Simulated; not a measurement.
# ZrO2 (Pca2_1): Te_O, q = −1, part 2 of 3

Aim: the structure, spin and electronic states of Te_O in ZrO2 (Pca2_1) with charge −1. The model is a cell of 96 host atoms with 1 O taken out and 1 Te put in.

Plane-wave PAW DFT, PBEsol and r2SCAN; relaxation and single points of a defect supercell at fixed charge in a uniform background.

So far: The starting structure; Geometry, PBEsol.

## 3. Single point on the relaxed structure

Level of this step: plane-wave PAW DFT, PBEsol; single point of a charged defect supercell on the structure relaxed with PBEsol; PAW set soft_1.

Defect states can disperse in a cell of this size, so the energy is taken again at a 2×2×2 shifted mesh, on the relaxed structure. This run also reports how far each state near the gap is spread, and the spin density at the nuclei.

The sampling is now a 2×2×2 shifted mesh.

qm1_M1.point/input.yaml

```yaml
crystal:
  checkpoint: "../qm1_M1.relax.run"
  host: checkpoint
total_charge: -1
basis:
  ecutwfc: 420
  xc_grid: 2
hamiltonian:
  xc: pbesol
  pseudopotentials: { kind: paw, paw: { folder: soft_1 }, xc_functional: pbe }
kpoints:
  mp_grid: { grid: [2, 2, 2], shift: [0.5, 0.5, 0.5] }
magnetization:
  spin_polarized: true
  initial_magnetization: 1
  spin_locking: { lock_magnetization: hard }
scf:
  occupations: { method: fermi_dirac, width: 0.01 }
  max_iter: 100
output:
  forces: true
  eigenvalues: true
  charged_corrections:
    epsilon: [5.41, 5.73, 5.43]
    static_epsilon: [22.67, 29.02, 27.41]
    defect_position: [0.268601, 0.730942, 0.500039]
  eigenstates: { localisation: true }
  populations: true
  efg: {}
  band_densities: [{ bands: [v1, v1] }, { bands: [c1, c1] }]
  write_density: true
  write_potential: true
  volumetric_format: npy
checkpoint:
  read: "../qm1_M1.relax.run"
  write: "../qm1_M1.point.run"
  compress: false
  write_wavefunctions: false
  write_every: 100000
```

Command:

```bash
$ dft run input.yaml --threads 8 --pin off --max-ram 22609MiB --backend cpu --events-out ev --progress --plain --runs-dir out
```

Numbers of over 12 decimals in the logs are rounded to 6 here.

The log of the run:

```text
[...]
crystal.checkpoint: the structure is that of <dir>, a `relax` run, at its step 13: its result, under pbesol at a charge of -1 e; 96 atoms read, 0 with a starting moment; crystal.structure_sha256 for this input is
Zr, Te: output.efg is read without spin–orbit coupling, which moves field gradients at and beside such atoms by some per cent and up to a factor of two; PAW files take it under magnetization.noncollinear and magnetization.spin_orbit
[...]
Crystal: 96 atoms, lattice volume = 1076.888 Å³
Basis set: ecut = 420 eV, 21045 PW (Γ), exchange–correlation on 144×160×144 points (8 copies of the dense FFT grid, shifted against one another)
Bands: 486, of which v1, the nominal top of the filled ones, is band 390 counted from 1 (389 counted from 0)
Symmetry: 1 space group operations
[...]
k-points: 4 of 8 (time reversal used)
[...]
Starting moments: Σ|m| = 1 μB on 96 of 96 sites; this step starts from the density that it was given
[...]
iter 1 solved again at ethr=9.64e-8 eV; its pass at ethr=3.10e-3 eV (dr2=7.51e-4 eV) is discarded
[...]
SCF iter   7: F=-174502.055430 eV  HF=-174502.055430 eV  |F-HF|=1.02e-9  |Δ(HF+E_count)|=   5.68e-9  Δρ=3.99e-7 (↑3.99e-7 ↓3.67e-7)  dr2=4.85e-9  dr2_m=2.73e-10  M=1.000 μB ∫|m|=1.064 μB  ethr=8.81e-12  ⟨swp⟩=7.0  Hψ=19583  notcnv=0
SCF 1 converged in 7 iterations: F = -174502.055430 eV  dr2 = 4.85e-9
[...]
SCF converged after 7 iterations
Stability checked in part: among states of this total moment the steps that led to this state did not find it unstable. No probe was made; neither looks for a lower state of another moment (fixed_total_moment; see scf.lower_state_search)
Magnetization: 1.0000 μB (390.0000 up, 389.0000 down)
Absolute magnetization: 1.0708 μB (∫|ρ↑−ρ↓|, with the PAW one-centre terms)
[...]
Per-site moments (μB) at R_I (Å): [(0.00750597, 0.837712), (0.000618234, 0.831315), (0.00949417, 0.828357), [... 93 left out ...]
Free energy (F): -174502.055430 eV
[...]
Internal energy: -174502.055430 eV  (E = F + TS)
E sigma→0 (E₀):  -174502.055430 eV
Fermi energy:    14.897394 (↑ 14.972692, ↓ 13.969307) eV
[...]
--- Forces (eV/Å), atoms counted from 1 ---
  atom   1  Zr    -0.00971935     0.01654741    -0.02129282
  atom   2  Zr     0.00571814     0.00837313    -0.00248027
  [... 1 atom left out ...]
  atom   4  Zr    -0.00596681    -0.00938791     0.00449749
  [... 4 atoms left out ...]
  atom   9  O      0.00313026    -0.00047017    -0.00004993
  [... 19 atoms left out ...]
  atom  29  Zr    -0.00609342    -0.00220959     0.00179996
  [... 2 atoms left out ...]
  atom  32  Zr     0.00341373     0.00204189     0.03602990
  atom  33  O     -0.00144314    -0.00280854     0.00496968
  [... 7 atoms left out ...]
  atom  41  O      0.01304480     0.00782186     0.00290470
  [... 1 atom left out ...]
  atom  43  O      0.00302462    -0.00517318     0.00327495
  [... 4 atoms left out ...]
  atom  48  Te    -0.00623806    -0.00764075    -0.01019972
  [... 42 atoms left out ...]
  atom  91  O      0.00063055     0.01270974    -0.00150888
  [... 5 atoms left out ...]
  max |Σ_I F_I| component: 9.96e-6 eV/Å
--- PAW observables at the nuclei: V_zz in 10²¹ V/m², potentials from the cell's mean, atoms counted from 1 ---
  atom   1  Zr V_zz =    -4.275003   η = 0.9686   by run symmetry: allowed
            electrostatic potential = -5926.740713 V   contact ρ = 507900.734840 e/Å³   contact ρ_s (e/Å³): all electrons -0.042314, valence -0.028431
  [... 4 lines on atoms farther from the defect left out ...]
  atom   4  Zr V_zz =   +13.504275   η = 0.6681   by run symmetry: allowed
[...]
atom   9  O  V_zz =    +2.269272   η = 0.1042   by run symmetry: allowed
[...]
atom  29  Zr V_zz =    -4.032319   η = 0.9076   by run symmetry: allowed
[...]
atom  32  Zr V_zz =   -10.079323   η = 0.6778   by run symmetry: allowed
[...]
atom  33  O  V_zz =    -2.671342   η = 0.3680   by run symmetry: allowed
[...]
atom  41  O  V_zz =    +3.322596   η = 0.5023   by run symmetry: allowed
[...]
atom  43  O  V_zz =    +1.135316   η = 0.7185   by run symmetry: allowed
[...]
atom  48  Te V_zz =    +8.296271   η = 0.8559   by run symmetry: allowed
[...]
atom  91  O  V_zz =    +1.811935   η = 0.7558   by run symmetry: allowed
[...]
F Makov-Payne    = n/a  (the rows are of the electrons' constant alone; dft place-levels tells what screens the charge)
[...]
--- Band table (eV; the first three rows and the last of 8) ---
[...]
[... further k-points left out ...]
--- Löwdin populations: 96 sites ---
  site symbol       q [e]    m [muB]
     0     Zr     10.6649     0.0214
     1     Zr     10.5875     0.0018
  [... 1 atom left out ...]
     3     Zr     10.8731     0.0214
  [... 4 atoms left out ...]
     8      O      6.6655     0.0008
  [... 19 atoms left out ...]
    28     Zr     10.8214     0.0041
  [... 2 atoms left out ...]
    31     Zr     10.9094     0.2426
    32      O      6.6811     0.0012
  [... 7 atoms left out ...]
    40      O      6.6635     0.0029
  [... 1 atom left out ...]
    42      O      6.6722    -0.0001
  [... 4 atoms left out ...]
    47     Te     15.8009     0.0128
  [... 42 atoms left out ...]
    90      O      6.6310    -0.0006
  [... 5 atoms left out ...]
  spilling = 0.004212 (of n_electrons = 779.000000)
--- Band densities, each state counted as filled ---
  window                                       electrons  max residual (eV)  cut levels
  bands: [v1, v1]                    1.000000 + 1.000000             3.0e-4           0
  bands: [c1, c1]                    1.000000 + 1.000000             2.4e-4           0
```

The job ended after 5 min (8 threads of Arm Neoverse V2, shared host; peak memory 15 GiB; 36 min of CPU time).

Under PBEsol at a 2×2×2 shifted mesh the largest force component on this structure is 0.05 eV/Å.

States next to the filling edge at the first k-point, on the run's own zero (eigenstates.tsv). The participation number counts the atoms that a state is spread over, of 96; bands count from 0.

| spin | band | energy (eV) | occupation | participation | largest share on | share |
| --- | --- | --- | --- | --- | --- | --- |
| down | 383 | 11.186 | 1.00 | 31.3 | O60 | 0.08 |
| down | 384 | 11.230 | 1.00 | 35.4 | O69 | 0.06 |
| down | 385 | 11.267 | 1.00 | 26.6 | O65 | 0.08 |
| down | 386 | 12.518 | 1.00 | 5.9 | Te48 | 0.37 |
| down | 387 | 12.677 | 1.00 | 6.1 | Te48 | 0.37 |
| down | 388 | 12.869 | 1.00 | 6.7 | Te48 | 0.34 |
| down | 389 | 15.069 | 0.00 | 30.5 | Zr32 | 0.10 |
| down | 390 | 15.272 | 0.00 | 44.8 | Zr26 | 0.07 |
| down | 391 | 15.328 | 0.00 | 25.7 | Zr7 | 0.12 |
| down | 392 | 15.383 | 0.00 | 39.8 | Zr79 | 0.08 |
| down | 393 | 15.444 | 0.00 | 46.6 | Zr30 | 0.07 |
| up | 384 | 11.227 | 1.00 | 35.3 | O69 | 0.06 |
| up | 385 | 11.264 | 1.00 | 26.9 | O65 | 0.08 |
| up | 386 | 12.488 | 1.00 | 6.1 | Te48 | 0.36 |
| up | 387 | 12.664 | 1.00 | 6.1 | Te48 | 0.37 |
| up | 388 | 12.855 | 1.00 | 6.8 | Te48 | 0.33 |
| up | 389 | 14.726 | 1.00 | 13.0 | Zr27 | 0.19 |
| up | 390 | 15.225 | 0.00 | 37.2 | Zr79 | 0.07 |
| up | 391 | 15.315 | 0.00 | 27.4 | Zr7 | 0.11 |
| up | 392 | 15.360 | 0.00 | 40.1 | Zr79 | 0.09 |
| up | 393 | 15.426 | 0.00 | 49.0 | Zr30 | 0.06 |
| up | 394 | 15.492 | 0.00 | 52.7 | Zr77 | 0.05 |

Under PBEsol at the first k-point of a 2×2×2 shifted mesh, the highest filled state is spin up, spread over 13 of 96 atoms, and the lowest empty one, 0.34 eV above it, is spin down, spread over 31 of 96 atoms.

Löwdin populations of the atoms near the centre, and their excess over far atoms of the same element, which can also hold differences between inequivalent host sites (the log counts sites from 0):

| atom | distance from the centre (Å) | electrons | excess |
| --- | --- | --- | --- |
| Te48 | 0.69 | 15.801 | - |
| Zr1 | 2.23 | 10.665 | 0.051 |
| O9 | 2.49 | 6.666 | 0.003 |
| O41 | 2.56 | 6.664 | 0.001 |
| Zr29 | 2.60 | 10.821 | 0.208 |
| O43 | 2.61 | 6.672 | 0.010 |
| Zr4 | 2.64 | 10.873 | 0.260 |
| O33 | 2.81 | 6.681 | 0.019 |

The largest moments in the atoms' spheres: Zr27 0.11, Zr32 0.08, Zr73 0.01, O46 0.01, O82 0.01, O39 0.01 μB.

Contact couplings A = (2/3) μ0 ge μB gN μN ρs / (2S h), for each element's most abundant magnetic isotope:

| atom | isotope | distance from the centre (Å) | contact spin density (e/Å³) | A (MHz) |
| --- | --- | --- | --- | --- |
| Zr27 | 91Zr | 5.89 | -0.413 | 25.5 |
| Zr32 | 91Zr | 2.88 | 0.297 | -18.4 |
| Te48 | 125Te | 0.69 | -0.0441 | 9.3 |
| Zr74 | 91Zr | 6.56 | 0.142 | -8.8 |
| Zr4 | 91Zr | 2.64 | 0.101 | -6.2 |
| O82 | 17O | 5.69 | 0.0646 | -5.8 |
| Zr26 | 91Zr | 5.44 | 0.0903 | -5.6 |
| Zr1 | 91Zr | 2.23 | -0.0423 | 2.6 |
| Zr78 | 91Zr | 4.51 | -0.0411 | 2.5 |
| Zr7 | 91Zr | 6.73 | 0.0355 | -2.2 |

Spin density in the ac plane at fractional y = 0.731, through the centre, with atoms of O and Te within 0.45 Å of it.

Ten even steps from '0' (-1.77 × 1e-3 e/Å³) to '9' (3.39 × 1e-3 e/Å³), each cell a mean:
```
333344454333334433343334333334
333344333333333334565333333333
333333333346643346897433333433
333333333346754457986333333333
433333245333332357754443333334
333336942333454025543888543333
333334642333358313443459643333
333333333223345533443334443333
333333332101234443454333333333
333333344310134443444333333333
333333345632233333333333333333
333333333443333213333332333333
333333233443333212333333333333
333333333333333322333333333333
333333333344553333343333333333
333333333346974333333333333333
333333324335764333333333333333
333333557533433333333333333333
333334663433333443333333333333
333344433333333333333333333333
333443333334433333443333333333
333343333334433333443333333333
343333334333333333333333333333
343333346333333223333333333334
```
Columns run along a (10.5 Å), rows up along c (10.1 Å). Atoms in or near the plane, at fractional coordinates: O at (0.25, 0.25), O at (0.00, 0.01), O at (0.27, 0.01), O at (0.23, 0.77), O at (0.48, 0.74), O at (0.00, 0.51), Te at (0.33, 0.54), O at (0.75, 0.25), O at (0.98, 0.26), O at (0.49, 0.99), O at (0.76, 0.00), O at (0.75, 0.75), O at (0.97, 0.76), O at (0.55, 0.47) and more.

Electrostatic potential energy in the ac plane at fractional y = 0.731, through the centre, with atoms of O and Te within 0.45 Å of it. With pseudopotentials it is smooth inside the atoms' cores, unlike the true potential.

Ten even steps from '_' (-25 eV) to '@' (15 eV), each cell a mean:
```
--==%%@@@@@@##::..==%%@@@@%%==..::%%@@@@@@**..__::%%%%@@%%**
@@@@@@@@@@@@@@@@%%%%%%##**##%%##%%@@@@@@@@@@##**%%%%####%%@@
@@@@@@@@@@@@@@@@@@%%**====**%%@@@@@@@@@@@@@@@@@@@@%%**##%%@@
@@@@@@@@@@@@##**%%%%**====**%%@@@@@@@@@@@@@@@@@@@@%%####%%%%
--%%@@@@@@**..__::%%%%##########@@@@@@@@@@++--==%%@@@@%%++::
__**@@@@@@++____..%%@@@@@@%%--..==@@@@@@##______++@@@@%%--__
==##%%%%@@%%++==##@@@@@@@@%%==::==@@@@@@%%::__..##@@@@@@**--
@@%%####%%@@@@@@@@@@@@@@@@@@@@%%%%%%####%%%%##%%@@@@@@@@@@@@
@@%%######%%@@%%**++**%%@@@@@@@@@@##****##%%@@@@@@@@%%@@@@@@
@@%%%%%%%%@@%%==..::::--%%@@@@@@@@##****##%%@@@@@@@@@@@@@@@@
====##@@@@@@##::==@@**::**@@@@@@%%%%%%%%%%@@++--==%%@@@@@@##
____++@@@@@@%%----**==::##@@@@++..::##@@@@%%..____++@@@@@@++
--==%%@@@@@@@@**--::--++%%@@%%..____==@@@@%%--__..**@@@@@@##
@@@@@@@@@@@@@@@@%%%%%%%%@@@@%%==..::##@@@@@@%%####%%######%%
@@@@@@@@@@@@@@@@@@@@@@%%%%%%@@@@%%%%@@@@@@@@@@@@@@##++++**%%
@@@@@@@@@@@@@@@@@@@@@@%%####%%@@@@@@@@@@@@@@@@@@@@%%**++**%%
==##@@@@@@@@**::::##@@%%####%%%%@@@@@@@@@@##====%%@@%%%%%%**
..--@@@@@@%%::____--@@@@%%%%++--++@@@@@@@@::____--@@@@@@##::
--**%%%%%%%%==....++@@@@@@%%==..--%%@@@@%%--____==@@@@@@@@++
@@@@%%####%%%%##%%@@@@@@@@@@%%**##%%####%%%%****@@@@@@@@@@@@
@@%%##++++##%%@@@@@@@@@@@@@@@@@@%%**====**%%@@@@@@@@@@@@@@@@
@@%%##****##%%@@%%@@@@@@@@@@@@@@%%**----++%%@@@@@@@@@@@@@@@@
--==##%%%%%%##::..==@@@@@@@@@@%%%%##****####====**@@@@@@@@**
__..**@@@@@@==____..##@@@@@@++::--%%%%%%%%++____..%%@@@@%%--
```
Columns run along a (10.5 Å; values clipped at the 3rd and 97th percentile), rows up along c (10.1 Å). Atoms in or near the plane, at fractional coordinates: O at (0.25, 0.25), O at (0.00, 0.01), O at (0.27, 0.01), O at (0.23, 0.77), O at (0.48, 0.74), O at (0.00, 0.51), Te at (0.33, 0.54), O at (0.75, 0.25), O at (0.98, 0.26), O at (0.49, 0.99), O at (0.76, 0.00), O at (0.75, 0.75), O at (0.97, 0.76), O at (0.55, 0.47) and more.

(Continued in part 3 of 3.)

[Logs are printed without paths, hosts, clocks, repeated set-up lines and the standing remarks that a program may print on its own settings, such as how far it seeks lower states.]

[Hosts, paths, dates, database ids (printed as entryN), source tags and the programs' standing remarks are cut or masked in the printed files.]

[A defect's name tells the site on which it was built; relaxed atoms can leave that site.]

[For some hosts the program warned that the k-mesh of the response run may be too coarse for force constants and the static dielectric constant; such warnings are not shown here.]
